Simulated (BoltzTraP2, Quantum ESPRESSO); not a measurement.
# Band extrema and thermoelectric coefficients of InP, part 3 of 4

Wanted: the gap, valleys, effective masses and constant-relaxation-time transport of InP.

Quantum ESPRESSO 7.5; DFT PBEsol, scalar-relativistic, plane waves, PseudoDojo norm-conserving pseudopotentials.

So far, gap on the ground-state mesh (eV): step 2 (a first look on a coarse mesh) 0.611; step 3 (ground state) 0.613.

The database entry behind the starting cell differs from later determinations by our own check (0.1 to 0.3 % short, probably kX units), so it need not match the best structure at ambient conditions.

**4. Band mesh and path**

A mesh of 20×20×20 points at fixed density shows where the extrema lie and feeds the interpolation.

Input file nscf.in:

```
&CONTROL
  verbosity = 'high'
  calculation = 'nscf'
  prefix      = 'x'
  outdir      = './tmp'
  pseudo_dir  = './pseudo'
/
&SYSTEM
  nbnd = 17
  ibrav       = 0
  nat         = 2
  ntyp        = 2
  ecutwfc     = 70.0
  occupations = 'fixed'
/
&ELECTRONS
  diago_full_acc = .true.
  diago_thr_init = 1.0d-9
  conv_thr         = 1.0d-12
  mixing_beta      = 0.7
  electron_maxstep = 100
/
ATOMIC_SPECIES
 In    114.8180  In.upf
 P      30.9738  P.upf
CELL_PARAMETERS angstrom
     0.000000000    2.930500000    2.930500000
     2.930500000    0.000000000    2.930500000
     2.930500000    2.930500000    0.000000000
ATOMIC_POSITIONS crystal
 In     0.000000000   0.000000000   0.000000000
 P      0.750000000   0.750000000   0.750000000
K_POINTS automatic
 20 20 20 0 0 0
```

Launch:

```console
> OMP_NUM_THREADS=1 mpirun -n 8 pw.x -nk 8 -in nscf.in > nscf.out
```

The log of the run:

```text
[banner, memory and clock lines left out]
Program PWSCF v.7.5

     Atomic positions and unit cell read from directory:
     ./tmp/x.save/

     Message from routine setup:
     using ibrav=0 with symmetry is DISCOURAGED, use correct ibrav instead

     G-vector sticks info

     bravais-lattice index     =            0
     lattice parameter (alat)  =       7.8317  a.u.
     unit-cell volume          =     339.6658 (a.u.)^3
     number of atoms/cell      =            2
     number of atomic types    =            2
     number of electrons       =        18.00
     number of Kohn-Sham states=           17
     kinetic-energy cutoff     =      70.0000  Ry
     charge density cutoff     =     280.0000  Ry
     Exchange-correlation= PBESOL
                           (   1   4  10   8   0   0   0)

     celldm(1)=   7.831692  celldm(2)=   0.000000  celldm(3)=   0.000000
     celldm(4)=   0.000000  celldm(5)=   0.000000  celldm(6)=   0.000000

     crystal axes: (cart. coord. in units of alat)
               a(1) = (   0.000000   0.707107   0.707107 )
               a(2) = (   0.707107   0.000000   0.707107 )
               a(3) = (   0.707107   0.707107   0.000000 )

     reciprocal axes: (cart. coord. in units 2 pi/alat)
               b(1) = ( -0.707107  0.707107  0.707107 )
               b(2) = (  0.707107 -0.707107  0.707107 )
               b(3) = (  0.707107  0.707107 -0.707107 )

     PseudoPot. # 1 for In read from file:
     ./pseudo/In.upf
     Pseudo is Norm-conserving + core correction, Zval = 13.0
     Using radial grid of 1940 points,  6 beta functions with:
                l(1) =   0
                l(2) =   0
                l(3) =   1
                l(4) =   1
                l(5) =   2
                l(6) =   2

     PseudoPot. # 2 for P  read from file:
     ./pseudo/P.upf
     Pseudo is Norm-conserving + core correction, Zval =  5.0
     Using radial grid of 1298 points,  6 beta functions with:
                l(1) =   0
                l(2) =   0
                l(3) =   1
                l(4) =   1
                l(5) =   2
                l(6) =   2

     atomic species   valence    mass     pseudopotential
     In               13.00   114.81800     In( 1.00)
     P                 5.00    30.97380     P ( 1.00)

     24 Sym. Ops. (no inversion) found

   Cartesian axes

     site n.     atom                  positions (alat units)
         1        In     tau(   1) = (   0.0000000   0.0000000   0.0000000  )
         2        P      tau(   2) = (   1.0606602   1.0606602   1.0606602  )

   Crystallographic axes

     site n.     atom                  positions (cryst. coord.)
         1        In     tau(   1) = (  0.0000000  0.0000000  0.0000000  )
         2        P      tau(   2) = (  0.7500000  0.7500000  0.7500000  )

     number of k points=   256
                       cart. coord. in units 2pi/alat
        k(    1) = (   0.0000000   0.0000000   0.0000000), wk =   0.0002500
        k(    2) = (   0.0353553   0.0353553  -0.0353553), wk =   0.0020000
        k(    3) = (   0.0707107   0.0707107  -0.0707107), wk =   0.0020000
        k(    4) = (   0.1060660   0.1060660  -0.1060660), wk =   0.0020000
        k(    5) = (   0.1414214   0.1414214  -0.1414214), wk =   0.0020000
        k(    6) = (   0.1767767   0.1767767  -0.1767767), wk =   0.0020000
        [...]

                       cryst. coord.
        k(    1) = (   0.0000000   0.0000000   0.0000000), wk =   0.0002500
        k(    2) = (  -0.0000000  -0.0000000   0.0500000), wk =   0.0020000
        k(    3) = (  -0.0000000  -0.0000000   0.1000000), wk =   0.0020000
        k(    4) = (   0.0000000   0.0000000   0.1500000), wk =   0.0020000
        k(    5) = (  -0.0000000  -0.0000000   0.2000000), wk =   0.0020000
        k(    6) = (   0.0000000   0.0000000   0.2500000), wk =   0.0020000
        [...]

     Dense  grid:    26813 G-vectors     FFT dimensions: (  45,  45,  45)

     Dynamical RAM for                 wfc:       0.87 MB

     Dynamical RAM for     wfc (w. buffer):       0.87 MB

     Dynamical RAM for           str. fact:       0.82 MB

     Dynamical RAM for           local pot:       0.00 MB

     Dynamical RAM for          nlocal pot:       1.85 MB

     Dynamical RAM for                qrad:       2.69 MB

     Dynamical RAM for          rho,v,vnew:       3.31 MB

     Dynamical RAM for           G-vectors:       1.74 MB

     Dynamical RAM for          h,s,v(r/c):       0.05 MB

     Dynamical RAM for          <psi|beta>:       0.01 MB

     Dynamical RAM for                 psi:       1.74 MB

     Dynamical RAM for                hpsi:       1.74 MB

     Dynamical RAM for      wfcinit/wfcrot:       1.75 MB

     The potential is recalculated from file :
     ./tmp/x.save/charge-density

     Starting wfcs are   13 randomized atomic wfcs +    4 random wfcs

     Band Structure Calculation
     Davidson diagonalization with overlap

     Computing kpt #:     1  of    32 on this pool

     Computing kpt #:     2  of    32 on this pool

     Computing kpt #:     3  of    32 on this pool

     Computing kpt #:     4  of    32 on this pool

     Computing kpt #:     5  of    32 on this pool

     Computing kpt #:     6  of    32 on this pool

     Computing kpt #:     7  of    32 on this pool

     Computing kpt #:     8  of    32 on this pool

     Computing kpt #:     9  of    32 on this pool

     Computing kpt #:    10  of    32 on this pool

     Computing kpt #:    11  of    32 on this pool

     Computing kpt #:    12  of    32 on this pool

     Computing kpt #:    13  of    32 on this pool

     Computing kpt #:    14  of    32 on this pool

     Computing kpt #:    15  of    32 on this pool

     Computing kpt #:    16  of    32 on this pool

[...]
Computing kpt #:    25  of    32 on this pool

     Computing kpt #:    26  of    32 on this pool

     Computing kpt #:    27  of    32 on this pool

     Computing kpt #:    28  of    32 on this pool

     Computing kpt #:    29  of    32 on this pool

     Computing kpt #:    30  of    32 on this pool

     Computing kpt #:    31  of    32 on this pool

     Computing kpt #:    32  of    32 on this pool

     ethr =  1.00E-09,  avg # of iterations = 40.2

     End of band structure calculation

          k = 0.0000 0.0000 0.0000 (  3383 PWs)   bands (ev):

    -7.1708  -7.1708  -7.1708  -7.0181  -7.0181  -4.5056   7.0408   7.0408
     7.0408   7.6542  11.0564  11.0564  11.0564  15.4040  16.4229  16.4229
    18.1266

          k = 0.0354 0.0354-0.0354 (  3380 PWs)   bands (ev):

    -7.1740  -7.1696  -7.1696  -7.0181  -7.0181  -4.4765   6.5735   7.0073
     7.0073   8.0311  11.0583  11.1072  11.1072  15.5677  16.2504  16.2504
    17.9663

          k = 0.0707 0.0707-0.0707 (  3374 PWs)   bands (ev):

    -7.1832  -7.1659  -7.1659  -7.0181  -7.0181  -4.3902   5.8471   6.9144
     6.9144   8.4683  11.1178  11.2458  11.2458  15.9240  15.9240  15.9827
    17.6682

          k = 0.1061 0.1061-0.1061 (  3371 PWs)   bands (ev):

    -7.1972  -7.1604  -7.1604  -7.0179  -7.0179  -4.2492   5.0770   6.7810
     6.7810   8.7227  11.3364  11.4347  11.4347  15.6440  15.6440  16.3349
    17.6455

     [... levels at further points cut ...]
          k =-0.7071 0.3536 0.0000 (  3380 PWs)   bands (ev):

    -7.3217  -7.1108  -7.0745  -7.0391  -7.0031  -2.0202   1.3805   4.0395
     4.0780  11.2408  11.3821  12.5188  13.1214  17.1302  18.2588  18.9890
    19.0781

     highest occupied, lowest unoccupied level (ev):     7.0408    7.6542

     XML data file, pseudopotentials, collected wavefunctions
```

The job ended after 25 s (8 MPI ranks of Arm Neoverse V2, shared host; peak memory 0.08 GiB).

Numbers from this step:

- gap on the band mesh: 0.6134 eV

**5. Effective masses**

Central differences along 13 directions give the curvature at each extremum. Two step lengths are used, which the caption names.

bands.in, as its differences from nscf.in of step 4:

```diff
@@ -2,3 +2,3 @@
   verbosity = 'high'
-  calculation = 'nscf'
+  calculation = 'bands'
   prefix      = 'x'
@@ -32,3 +32,12 @@
  P      0.750000000   0.750000000   0.750000000
-K_POINTS automatic
- 20 20 20 0 0 0
+K_POINTS crystal
+ 159
+   0.000000000  0.000000000  0.000000000 1
+   0.000000000  0.003731228  0.003731228 1
+   0.003731228  0.000000000  0.003731228 1
+   0.003731228  0.003731228  0.000000000 1
+   0.002638377  0.002638377  0.005276754 1
+  -0.002638377  0.002638377  0.000000000 1
+   0.002638377  0.005276754  0.002638377 1
+  -0.002638377  0.000000000  0.002638377 1
+      [... 151 more points cut here ...]
```

Launch:

```console
> OMP_NUM_THREADS=1 mpirun -n 8 pw.x -nk 8 -in bands.in > bands.out
```

The log of the run:

```text
[banner, memory and clock lines left out]
Program PWSCF v.7.5

     Atomic positions and unit cell read from directory:
     ./tmp/x.save/

     Message from routine setup:
     using ibrav=0 with symmetry is DISCOURAGED, use correct ibrav instead

     G-vector sticks info

     bravais-lattice index     =            0
     lattice parameter (alat)  =       7.8317  a.u.
     unit-cell volume          =     339.6658 (a.u.)^3
     number of atoms/cell      =            2
     number of atomic types    =            2
     number of electrons       =        18.00
     number of Kohn-Sham states=           17
     kinetic-energy cutoff     =      70.0000  Ry
     charge density cutoff     =     280.0000  Ry
     Exchange-correlation= PBESOL
                           (   1   4  10   8   0   0   0)

     celldm(1)=   7.831692  celldm(2)=   0.000000  celldm(3)=   0.000000
     celldm(4)=   0.000000  celldm(5)=   0.000000  celldm(6)=   0.000000

     crystal axes: (cart. coord. in units of alat)
               a(1) = (   0.000000   0.707107   0.707107 )
               a(2) = (   0.707107   0.000000   0.707107 )
               a(3) = (   0.707107   0.707107   0.000000 )

     reciprocal axes: (cart. coord. in units 2 pi/alat)
               b(1) = ( -0.707107  0.707107  0.707107 )
               b(2) = (  0.707107 -0.707107  0.707107 )
               b(3) = (  0.707107  0.707107 -0.707107 )

     PseudoPot. # 1 for In read from file:
     ./pseudo/In.upf
     Pseudo is Norm-conserving + core correction, Zval = 13.0
     Using radial grid of 1940 points,  6 beta functions with:
                l(1) =   0
                l(2) =   0
                l(3) =   1
                l(4) =   1
                l(5) =   2
                l(6) =   2

     PseudoPot. # 2 for P  read from file:
     ./pseudo/P.upf
     Pseudo is Norm-conserving + core correction, Zval =  5.0
     Using radial grid of 1298 points,  6 beta functions with:
                l(1) =   0
                l(2) =   0
                l(3) =   1
                l(4) =   1
                l(5) =   2
                l(6) =   2

     atomic species   valence    mass     pseudopotential
     In               13.00   114.81800     In( 1.00)
     P                 5.00    30.97380     P ( 1.00)

     24 Sym. Ops. (no inversion) found

   Cartesian axes

     site n.     atom                  positions (alat units)
         1        In     tau(   1) = (   0.0000000   0.0000000   0.0000000  )
         2        P      tau(   2) = (   1.0606602   1.0606602   1.0606602  )

   Crystallographic axes

     site n.     atom                  positions (cryst. coord.)
         1        In     tau(   1) = (  0.0000000  0.0000000  0.0000000  )
         2        P      tau(   2) = (  0.7500000  0.7500000  0.7500000  )

     number of k points=   159
                       cart. coord. in units 2pi/alat
        k(    1) = (   0.0000000   0.0000000   0.0000000), wk =   0.0125786
        k(    2) = (   0.0052768  -0.0000000   0.0000000), wk =   0.0125786
        k(    3) = (  -0.0000000   0.0052768   0.0000000), wk =   0.0125786
        k(    4) = (   0.0000000  -0.0000000   0.0052768), wk =   0.0125786
        k(    5) = (   0.0037312   0.0037312   0.0000000), wk =   0.0125786
        k(    6) = (   0.0037312  -0.0037312   0.0000000), wk =   0.0125786
        [...]

                       cryst. coord.
        k(    1) = (   0.0000000   0.0000000   0.0000000), wk =   0.0125786
        k(    2) = (  -0.0000000   0.0037312   0.0037312), wk =   0.0125786
        k(    3) = (   0.0037312  -0.0000000   0.0037312), wk =   0.0125786
        k(    4) = (   0.0037312   0.0037312  -0.0000000), wk =   0.0125786
        k(    5) = (   0.0026384   0.0026384   0.0052768), wk =   0.0125786
        k(    6) = (  -0.0026384   0.0026384  -0.0000000), wk =   0.0125786
        [...]

     Dense  grid:    26813 G-vectors     FFT dimensions: (  45,  45,  45)

     Dynamical RAM for                 wfc:       0.87 MB

     Dynamical RAM for     wfc (w. buffer):       0.87 MB

     Dynamical RAM for           str. fact:       0.82 MB

     Dynamical RAM for           local pot:       0.00 MB

     Dynamical RAM for          nlocal pot:       1.85 MB

     Dynamical RAM for                qrad:       2.69 MB

     Dynamical RAM for          rho,v,vnew:       3.31 MB

     Dynamical RAM for           G-vectors:       1.74 MB

     Dynamical RAM for          h,s,v(r/c):       0.05 MB

     Dynamical RAM for          <psi|beta>:       0.01 MB

     Dynamical RAM for                 psi:       1.74 MB

     Dynamical RAM for                hpsi:       1.74 MB

     Dynamical RAM for      wfcinit/wfcrot:       1.75 MB

     The potential is recalculated from file :
     ./tmp/x.save/charge-density

     Starting wfcs are   13 randomized atomic wfcs +    4 random wfcs

     Band Structure Calculation
     Davidson diagonalization with overlap

     Computing kpt #:     1  of    20 on this pool

     Computing kpt #:     2  of    20 on this pool

     Computing kpt #:     3  of    20 on this pool

     Computing kpt #:     4  of    20 on this pool

     Computing kpt #:     5  of    20 on this pool

     Computing kpt #:     6  of    20 on this pool

     Computing kpt #:     7  of    20 on this pool

     Computing kpt #:     8  of    20 on this pool

     Computing kpt #:     9  of    20 on this pool

     Computing kpt #:    10  of    20 on this pool

     Computing kpt #:    11  of    20 on this pool

     Computing kpt #:    12  of    20 on this pool

     Computing kpt #:    13  of    20 on this pool

     Computing kpt #:    14  of    20 on this pool

     Computing kpt #:    15  of    20 on this pool

     Computing kpt #:    16  of    20 on this pool

     Computing kpt #:    17  of    20 on this pool

     Computing kpt #:    18  of    20 on this pool

     Computing kpt #:    19  of    20 on this pool

     Computing kpt #:    20  of    20 on this pool

     ethr =  1.00E-09,  avg # of iterations = 64.9

     End of band structure calculation

          k = 0.0000 0.0000 0.0000 (  3383 PWs)   bands (ev):

    -7.1708  -7.1708  -7.1708  -7.0181  -7.0181  -4.5056   7.0408   7.0408
     7.0408   7.6542  11.0564  11.0564  11.0564  15.4040  16.4229  16.4229
    18.1266

          k = 0.0053-0.0000 0.0000 (  3383 PWs)   bands (ev):

    -7.1709  -7.1708  -7.1708  -7.0181  -7.0181  -4.5054   7.0358   7.0403
     7.0403   7.6593  11.0556  11.0572  11.0572  15.4053  16.4197  16.4230
    18.1270

          k =-0.0000 0.0053 0.0000 (  3383 PWs)   bands (ev):

    -7.1709  -7.1708  -7.1708  -7.0181  -7.0181  -4.5054   7.0358   7.0403
     7.0403   7.6593  11.0556  11.0572  11.0572  15.4053  16.4197  16.4230
    18.1270

          k = 0.0000-0.0000 0.0053 (  3383 PWs)   bands (ev):

    -7.1709  -7.1708  -7.1708  -7.0181  -7.0181  -4.5054   7.0358   7.0403
     7.0403   7.6593  11.0556  11.0572  11.0572  15.4053  16.4197  16.4230
    18.1270

     [... levels at further points cut ...]
          k = 0.0114-0.0114-0.0114 (  3383 PWs)   bands (ev):

    -7.1712  -7.1707  -7.1707  -7.0181  -7.0181  -4.5025   6.9678   7.0373
     7.0373   7.7180  11.0561  11.0618  11.0618  15.4216  16.4021  16.4021
    18.1078

     XML data file, pseudopotentials, collected wavefunctions
```

Elapsed: 21 s, on 8 MPI ranks; peak memory 0.08 GiB.

This step gave:

```
gap                             : 0.6134 eV
least direct gap at the extrema : 0.6134 eV
```

Principal masses from central differences at 0.008 and 0.03 1/Å; none where several bands meet, where no mass tensor could be fitted or where the gap at the point is too small for a parabola; 0.04 and 0.08 1/Å away from Γ, where the plane-wave count jumps with k. Band extrema:

| band | point | k1 | k2 | k3 | valleys in the zone | degeneracy | E - E_VBM (eV) | direct gap there (eV) | m1 (m_e) | m2 (m_e) | m3 (m_e) | DOS mass of one valley (m_e) | conductivity mass (m_e) | non-parabolicity (1/eV) |
| --- | --- | --- | --- | --- | --- | --- | --- | --- | --- | --- | --- | --- | --- | --- |
| conduction | Γ | 0 | 0 | 0 | 1 | 1 | 0.6134 | 0.6134 | 0.0484 | 0.0484 | 0.0484 | 0.0484 | 0.0484 | 1.7 |
| conduction | L | 0 | 0 | 0.5 | 4 | 1 | 1.399 | 2.382 | 0.138 | 0.138 | 1.99 | 0.336 | 0.2 | - |
| valence | Γ | 0 | 0 | 0 | 1 | 3 | 0 | 0.6134 | - | - | - | - | - | - |

Cartesian directions of the cell. Directional masses, by row:

| band | point | branch from the edge | offset from the edge (eV) | m along 100 (m_e) | m along 010 (m_e) | m along 001 (m_e) | m along 110 (m_e) | m along 101 (m_e) | m along 011 (m_e) | m along 111 (m_e) |
| --- | --- | --- | --- | --- | --- | --- | --- | --- | --- | --- |
| conduction | Γ | 1 | 0 | 0.0483 | 0.0483 | 0.0483 | 0.0484 | 0.0484 | 0.0484 | 0.0484 |
| conduction | L | 1 | 0 | 0.199 | 0.199 | 0.199 | 0.362 | 0.138 | 0.138 | 0.154 |
| valence | Γ | 1 | 0 | 0.425 | 0.425 | 0.425 | 2.58 | 2.58 | 2.58 | 0.96 |
| valence | Γ | 2 | 0 | 0.425 | 0.425 | 0.425 | 0.424 | 0.424 | 0.424 | 0.96 |
| valence | Γ | 3 | 0 | 0.0481 | 0.0481 | 0.0481 | 0.044 | 0.044 | 0.044 | 0.0428 |

Band alignment, in eV, zero at the valence-band maximum:

|  | energy (eV) |
| --- | --- |
| conduction Γ | 0.61 |
| conduction L | 1.40 |
| valence Γ | 0.00 |
| valence Γ | 0.00 |
| valence Γ | 0.00 |

The refined gap is 0.613 eV, within a few meV of the value on the ground-state mesh. The valence top is threefold here, which spin–orbit coupling would split.

(Part 3 of 4 ends here.)

[Launcher and loader lines and one remark on files are left out of these logs.]

[Logs are printed without paths, hosts, clocks, repeated set-up lines and the standing remarks that a program may print on its own settings, such as how far it seeks lower states.]

[Hosts, paths, dates, database ids (printed as entryN), source tags and the programs' standing remarks are cut or masked in the printed files.]
